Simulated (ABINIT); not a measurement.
# GeS (Pnma): changed settings of a GW run in ABINIT

Aim: change inputs of a GW run on GeS (Pnma) and see what moves.

Program: ABINIT 10.8.3. Level of theory: PBE and many-body steps on it, plane waves. Results are calculated unless marked as measured.

## Step 1: Starting point

Symmetry: Pnma, No. 62, orthorhombic system. The conventional cell has a = 10.481 Å, b = 3.646 Å, c = 4.299 Å, α = 90.00°, β = 90.00°, γ = 90.00°. Nearest to Ge lie 3 S at 2.44 to 2.45 Å. Nearest to S lie 3 Ge at 2.44 to 2.45 Å. Farther neighbours and most contacts between anions are not listed.

The cell and positions come from the Crystallography Open Database and are kept as given unless a step says otherwise.

## Step 2: Screening, 1×2×2 mesh, 111 bands, screening to 87.1 eV

This step: ABINIT 10.8.3; RPA screening on PBE, plane waves, norm-conserving pseudopotentials.

The RPA dielectric matrix is built and inverted for each q.

File run.abi:

```
acell 3*1.0 Angstrom
rprim 
  10.481000000000 0.000000000000 0.000000000000
  0.000000000000 3.646000000000 0.000000000000
  0.000000000000 0.000000000000 4.299000000000
ntypat 2
znucl 32 16
natom 8
typat 1 1 1 1 2 2 2 2
xred 
  0.122100000000 0.250000000000 0.127700000000
  0.377900000000 0.750000000000 0.627700000000
  0.622100000000 0.250000000000 0.372300000000
  0.877900000000 0.750000000000 0.872300000000
  0.849500000000 0.250000000000 0.502300000000
  0.650500000000 0.750000000000 0.002300000000
  0.349500000000 0.250000000000 0.997700000000
  0.150500000000 0.750000000000 0.497700000000
pp_dirpath "pseudos"
pseudos "Ge.upf, S.upf"
ecut 56
ngkpt 1 2 2
nshiftk 1
shiftk 0 0 0
kptopt 1
chksymbreak 0
istwfk *1
occopt 1
irdwfk 1
optdriver 3
nband 111
ecuteps 3.2
inclvkb 2
awtr 1
symchi 1
indata_prefix "in"
outdata_prefix "out"
tmpdata_prefix "tmp"
```

Launch:

```
$ OMP_NUM_THREADS=1 mpirun -n 4 abinit run.abi > log
```

Log:

```text
.Version 10.8.3 of ABINIT. v10.8.2 released Aug 2026.

 Symmetries : space group Pn m a (# 62); Bravais oP (primitive ortho.)
[... echo of the input left out ...]
== DATASET  1 ==================================================================
-   mpi_nproc: 4, omp_nthreads: 1 (-1 if OMP is not activated)

--- !DatasetInfo
iteration_state: {dtset: 1, }
dimensions: {natom: 8, nkpt: 4, mband: 111, nsppol: 1, nspinor: 1, nspden: 1, mpw: 22228, }
cutoff_energies: {ecut:  56.0, pawecutdg:  -1.0, }
electrons: {nelect:   1.12000000E+02, charge:   0.00000000E+00, occopt:   1.00000000E+00, tsmear:   1.00000000E-02, }

 SCREENING: Calculation of the susceptibility and dielectric matrices

 Based on a program developped by R.W. Godby, V. Olevano, G. Onida, and L. Reining.
 Incorporated in ABINIT by V. Olevano, G.-M. Rignanese, and M. Torrent.
.Using double precision arithmetic ; gwpc =  8

[... cell and pseudopotentials left out ...]
--------------------------------------------------------------------------------

 ==== K-mesh for the wavefunctions ====
 Number of points in the irreducible wedge :     4
[... list of points left out ...]
 Together with  8 symmetry operations and time-reversal symmetry
 yields     4 points in the full Brillouin Zone.

 ==== Q-mesh for the screening function ====
 Number of points in the irreducible wedge :     4
[... list of points left out ...]
 Together with  8 symmetry operations and time-reversal symmetry
 yields     4 points in the full Brillouin Zone.

 setmesh: FFT mesh size selected  =    90x   30x   36
          total number of points  =        97200

 vcoul_init : cutoff-mode = AUXILIARY_FUNCTION
 q-points for optical limit:   1
     1)      0.000010    0.000020    0.000030

- screening: taking advantage of time-reversal symmetry
- Maximum band index for partially occupied states nbvw = 56
- Remaining bands to be divided among processors   nbcw = 55
- Number of bands treated by each node ~13

 Number of electrons calculated from density =  112.0000; Expected =  112.0000
 average of density, n =  0.101026
 r_s =    1.3320
 omega_plasma =   30.6601 [eV]

 calculating chi0 at frequencies [eV] :
  1    0.000000E+00    0.000000E+00
  2    0.000000E+00    3.066005E+01

--------------------------------------------------------------------------------
  q-point number  1        q = ( 0.000000, 0.000000, 0.000000) [r.l.u.]
--------------------------------------------------------------------------------
[... chi0 elements left out ...]
 For q-point:  0.000010 0.000020 0.000030
  dielectric constant =  12.8259
  dielectric constant without local fields =  15.0008

  Average fulfillment of the sum rule on Im[epsilon] for q-point    1 :     25.10  [%]
[... wings left out ...]
  q-point number  2        q = ( 0.000000, 0.500000, 0.000000) [r.l.u.]
--------------------------------------------------------------------------------
[... chi0 elements left out ...]
  Average fulfillment of the sum rule on Im[epsilon] for q-point    2 :     24.26  [%]

 [... 2 further q-points ...]
```

The job ended after 1.7 min (4 MPI ranks of Arm Neoverse V1, shared host; peak memory 3.1 GiB).

Numbers from this step:

- ε∞ with local fields, on this mesh, along the program's q direction: 12.83
- the same without local fields: 15.00
- plasma frequency: 30.66 eV
- plane waves in the screening matrix: 309

Local fields lower ε∞ by 14 %. On a Γ-centred mesh this coarse the value itself is usually too large, while a short band sum pulls it down.

## Step 3: Base

The self-energy is evaluated for the states that the input lists, and the levels follow from it, in one-shot runs by the linearised quasiparticle equation.

This step: G0W0 on PBE, plane waves, norm-conserving pseudopotentials.

Edit run.abi of step 2 so:

```diff
@@ -29,8 +29,15 @@
 irdwfk 1
-optdriver 3
+optdriver 4
 nband 111
+gwcalctyp 0
+ecutsigx 56
+symsigma 1
+nkptgw 1
+kptgw 
+  0.0000000000 0.0000000000 0.0000000000
+bdgw 
+  55 58
 ecuteps 3.2
-inclvkb 2
-awtr 1
-symchi 1
+irdscr 1
+ppmodel 1
 indata_prefix "in"
```

Log:

```text
.Version 10.8.3 of ABINIT. v10.8.2 released Aug 2026.

 Symmetries : space group Pn m a (# 62); Bravais oP (primitive ortho.)
[... echo of the input left out ...]
== DATASET  1 ==================================================================
-   mpi_nproc: 4, omp_nthreads: 1 (-1 if OMP is not activated)

--- !DatasetInfo
iteration_state: {dtset: 1, }
dimensions: {natom: 8, nkpt: 4, mband: 111, nsppol: 1, nspinor: 1, nspden: 1, mpw: 22228, }
cutoff_energies: {ecut:  56.0, pawecutdg:  -1.0, }
electrons: {nelect:   1.12000000E+02, charge:   0.00000000E+00, occopt:   1.00000000E+00, tsmear:   1.00000000E-02, }

 SIGMA: Calculation of the GW corrections

 Based on a program developped by R.W. Godby, V. Olevano, G. Onida, and L. Reining.
 Incorporated in ABINIT by V. Olevano, G.-M. Rignanese, and M. Torrent.
.Using double precision arithmetic ; gwpc =  8

[... cell and pseudopotentials left out ...]
--------------------------------------------------------------------------------

 ==== K-mesh for the wavefunctions ====
 Number of points in the irreducible wedge :     4
[... list of points left out ...]
 Together with  8 symmetry operations and time-reversal symmetry
 yields     4 points in the full Brillouin Zone.

 ==== Q-mesh for screening function ====
 Number of points in the irreducible wedge :     4
[... list of points left out ...]
 Together with  8 symmetry operations and time-reversal symmetry
 yields     4 points in the full Brillouin Zone.

 vcoul_init : cutoff-mode = AUXILIARY_FUNCTION
 q-points for optical limit:   1
     1)      0.000010    0.000020    0.000030
 setmesh: FFT mesh size selected  =   144x   50x   60
          total number of points  =       432000

 Number of electrons calculated from density =  112.0000; Expected =  112.0000
 average of density, n =  0.101026
 r_s =    1.3320
 omega_plasma =   30.6601 [eV]

 === KS Band Gaps ===
  >>>> For spin  1
   Minimum direct gap =   1.1304 [eV], located at k-point      :   0.0000  0.0000  0.0000
   Fundamental gap    =   1.1304 [eV], Top of valence bands at :   0.0000  0.0000  0.0000
                                       Bottom of conduction at :   0.0000  0.0000  0.0000
 SIGMA fundamental parameters:
 PLASMON POLE MODEL  1
 number of plane-waves for SigmaX                22179
 number of plane-waves for SigmaC and W            309
 number of plane-waves for wavefunctions         22179
 number of bands                                   111
 number of independent spin polarizations            1
 number of spinorial components                      1
 number of k-points in IBZ                           4
 number of q-points in IBZ                           4
 number of symmetry operations                       8
 number of k-points in BZ                            4
 number of q-points in BZ                            4
 number of frequencies for dSigma/dE                 9
 frequency step for dSigma/dE [eV]                0.25
 number of omega for Sigma on real axis              0
 max omega for Sigma on real axis  [eV]           0.00
 zcut for avoiding poles [eV]                     0.10

 EPSILON^-1 parameters (SCR file):
 dimension of the eps^-1 matrix on file            309
 dimension of the eps^-1 matrix used               309
 number of plane-waves for wavefunctions         22179
 number of bands                                   111
 number of q-points in IBZ                           4
 number of frequencies                               2
 number of real frequencies                          1
 number of imag frequencies                          1

 matrix elements of self-energy operator (all in [eV])

 Perturbative Calculation

--- !SelfEnergy_ee
iteration_state: {dtset: 1, }
kpoint     : [   0.000,    0.000,    0.000, ]
spin       : 1
KS_gap     :    1.130
QP_gap     :    1.620
Delta_QP_KS:    0.490
data: !SigmaeeData |
     Band     E0 <VxcDFT>   SigX SigC(E0)      Z dSigC/dE  Sig(E)    E-E0       E
       55   4.585 -12.826 -15.426   2.780   0.772  -0.296 -12.688   0.139   4.724
       56   5.425 -13.496 -15.638   2.506   0.773  -0.294 -13.215   0.281   5.706
       57   6.555 -11.373  -7.283  -3.119   0.794  -0.259 -10.602   0.771   7.326
       58   8.006 -11.092  -6.673  -3.456   0.789  -0.267 -10.331   0.761   8.767

== END DATASET(S) ==============================================================
================================================================================

 -outvars: echo values of variables after computation  --------
           etotal      0.0000000000E+00
            nband         111
             nkpt           4
          spgroup          62
 [... the other variables as echoed above ...]

 Calculation completed.
```

Run time: 10 s. Hardware: 4 MPI ranks; peak memory 2.1 GiB; 41 s of CPU time.

Numbers from this step:

```
G0W0 gap on the points computed              : 1.620 eV
starting gap on the mesh                     : 1.130 eV
k of the valence top                         : 0, 0, 0
k of the conduction bottom                   : 0, 0, 0
Z at the valence top                         : 0.773
Z at the conduction bottom                   : 0.794
least direct G0W0 gap on the computed points : 1.620 eV
```

The gap on the mesh goes from 1.13 eV to 1.62 eV, a correction of +0.49 eV.

## Step 4: Exchange cutoff

Edit run.abi of step 3 so:

```diff
@@ -32,3 +32,3 @@
 gwcalctyp 0
-ecutsigx 56
+ecutsigx 16.8
 symsigma 1
```

Log:

```text
.Version 10.8.3 of ABINIT. v10.8.2 released Aug 2026.

 Symmetries : space group Pn m a (# 62); Bravais oP (primitive ortho.)
[... echo of the input left out ...]
== DATASET  1 ==================================================================
-   mpi_nproc: 4, omp_nthreads: 1 (-1 if OMP is not activated)

--- !DatasetInfo
iteration_state: {dtset: 1, }
dimensions: {natom: 8, nkpt: 4, mband: 111, nsppol: 1, nspinor: 1, nspden: 1, mpw: 22228, }
cutoff_energies: {ecut:  56.0, pawecutdg:  -1.0, }
electrons: {nelect:   1.12000000E+02, charge:   0.00000000E+00, occopt:   1.00000000E+00, tsmear:   1.00000000E-02, }

 SIGMA: Calculation of the GW corrections

 Based on a program developped by R.W. Godby, V. Olevano, G. Onida, and L. Reining.
 Incorporated in ABINIT by V. Olevano, G.-M. Rignanese, and M. Torrent.
.Using double precision arithmetic ; gwpc =  8

[... cell and pseudopotentials left out ...]
--------------------------------------------------------------------------------

 ==== K-mesh for the wavefunctions ====
 Number of points in the irreducible wedge :     4
[... list of points left out ...]
 Together with  8 symmetry operations and time-reversal symmetry
 yields     4 points in the full Brillouin Zone.

 ==== Q-mesh for screening function ====
 Number of points in the irreducible wedge :     4
[... list of points left out ...]
 Together with  8 symmetry operations and time-reversal symmetry
 yields     4 points in the full Brillouin Zone.

 vcoul_init : cutoff-mode = AUXILIARY_FUNCTION
 q-points for optical limit:   1
     1)      0.000010    0.000020    0.000030
 setmesh: FFT mesh size selected  =   108x   40x   48
          total number of points  =       207360

 Number of electrons calculated from density =  112.0000; Expected =  112.0000
[...]
number of k-points in IBZ                           4
 number of q-points in IBZ                           4
 number of symmetry operations                       8
 number of k-points in BZ                            4
 number of q-points in BZ                            4
 number of frequencies for dSigma/dE                 9
 frequency step for dSigma/dE [eV]                0.25
 number of omega for Sigma on real axis              0
 max omega for Sigma on real axis  [eV]           0.00
 zcut for avoiding poles [eV]                     0.10

 EPSILON^-1 parameters (SCR file):
 dimension of the eps^-1 matrix on file            309
 dimension of the eps^-1 matrix used               309
 number of plane-waves for wavefunctions         22179
 number of bands                                   111
 number of q-points in IBZ                           4
 number of frequencies                               2
 number of real frequencies                          1
 number of imag frequencies                          1

 matrix elements of self-energy operator (all in [eV])

 Perturbative Calculation

--- !SelfEnergy_ee
iteration_state: {dtset: 1, }
kpoint     : [   0.000,    0.000,    0.000, ]
spin       : 1
KS_gap     :    1.130
QP_gap     :    1.696
Delta_QP_KS:    0.566
data: !SigmaeeData |
     Band     E0 <VxcDFT>   SigX SigC(E0)      Z dSigC/dE  Sig(E)    E-E0       E
       55   4.585 -12.826 -15.291   2.780   0.772  -0.296 -12.583   0.243   4.828
       56   5.425 -13.496 -15.463   2.506   0.773  -0.294 -13.080   0.416   5.841
       57   6.555 -11.373  -7.017  -3.119   0.794  -0.259 -10.391   0.982   7.537
       58   8.006 -11.092  -6.468  -3.456   0.789  -0.267 -10.170   0.922   8.928

== END DATASET(S) ==============================================================
================================================================================

 -outvars: echo values of variables after computation  --------
           etotal      0.0000000000E+00
            nband         111
             nkpt           4
          spgroup          62
 [... the other variables as echoed above ...]

 Calculation completed.
```

It took 9.7 s on 4 MPI ranks; peak memory 2 GiB; 38 s of CPU time.

This step gave:

| Quantity | Value |
| --- | --- |
| G0W0 gap on the points computed | 1.696 eV |
| starting gap on the mesh | 1.130 eV |
| k of the valence top | 0, 0, 0 |
| k of the conduction bottom | 0, 0, 0 |
| Z at the valence top | 0.773 |
| Z at the conduction bottom | 0.794 |
| least direct G0W0 gap on the computed points | 1.696 eV |

## Step 5: No symmetry in the self-energy

Edit run.abi of step 4 so:

```diff
@@ -32,4 +32,4 @@
 gwcalctyp 0
-ecutsigx 16.8
-symsigma 1
+ecutsigx 56
+symsigma 0
 nkptgw 1
```

Log:

```text
.Version 10.8.3 of ABINIT. v10.8.2 released Aug 2026.

 Symmetries : space group Pn m a (# 62); Bravais oP (primitive ortho.)
[... echo of the input left out ...]
== DATASET  1 ==================================================================
-   mpi_nproc: 4, omp_nthreads: 1 (-1 if OMP is not activated)

--- !DatasetInfo
iteration_state: {dtset: 1, }
dimensions: {natom: 8, nkpt: 4, mband: 111, nsppol: 1, nspinor: 1, nspden: 1, mpw: 22228, }
cutoff_energies: {ecut:  56.0, pawecutdg:  -1.0, }
[...]
56   5.425 -13.496 -15.638   2.506   0.773  -0.294 -13.215   0.281   5.706
       57   6.555 -11.373  -7.283  -3.119   0.794  -0.259 -10.602   0.771   7.326
       58   8.006 -11.092  -6.673  -3.456   0.789  -0.267 -10.331   0.761   8.767

== END DATASET(S) ==============================================================
================================================================================

 -outvars: echo values of variables after computation  --------
           etotal      0.0000000000E+00
            nband         111
             nkpt           4
          spgroup          62
 [... the other variables as echoed above ...]

 Calculation completed.
```

Elapsed: 10 s, on 4 MPI ranks; peak memory 2.1 GiB; 40 s of CPU time.

This step gave:

```
G0W0 gap on the points computed              : 1.620 eV
starting gap on the mesh                     : 1.130 eV
k of the valence top                         : 0, 0, 0
k of the conduction bottom                   : 0, 0, 0
least direct G0W0 gap on the computed points : 1.620 eV
```

Against G0W0 in ABINIT (1×2×2 mesh, 111 bands, screening to 87.1 eV, Godby-Needs plasmon pole), the gap moves by +0.000 eV.

(Continued in part 2 of 2.)

[Paths, hosts, dates, memory and timing lines, banners, echoed tables and standing remarks are left out of the program output.]

[Logs are printed without paths, hosts, clocks, repeated set-up lines and the standing remarks that a program may print on its own settings, such as how far it seeks lower states.]

[Runs of the session that timed out or met a known fault of the program may be left out.]

[Hosts, paths, dates, database ids (printed as entryN), source tags and the programs' standing remarks are cut or masked in the printed files.]

[G0W0 gaps are taken among the corrected bands and points alone; a level outside them can change the order at an edge.]

[Where the unnamed code stands beside ABINIT at settings called matched, ABINIT's density can come from a denser mesh and the files from another edition; pairs whose starting gaps differed by over 0.03 eV were left out, so agreement reads better than it is.]
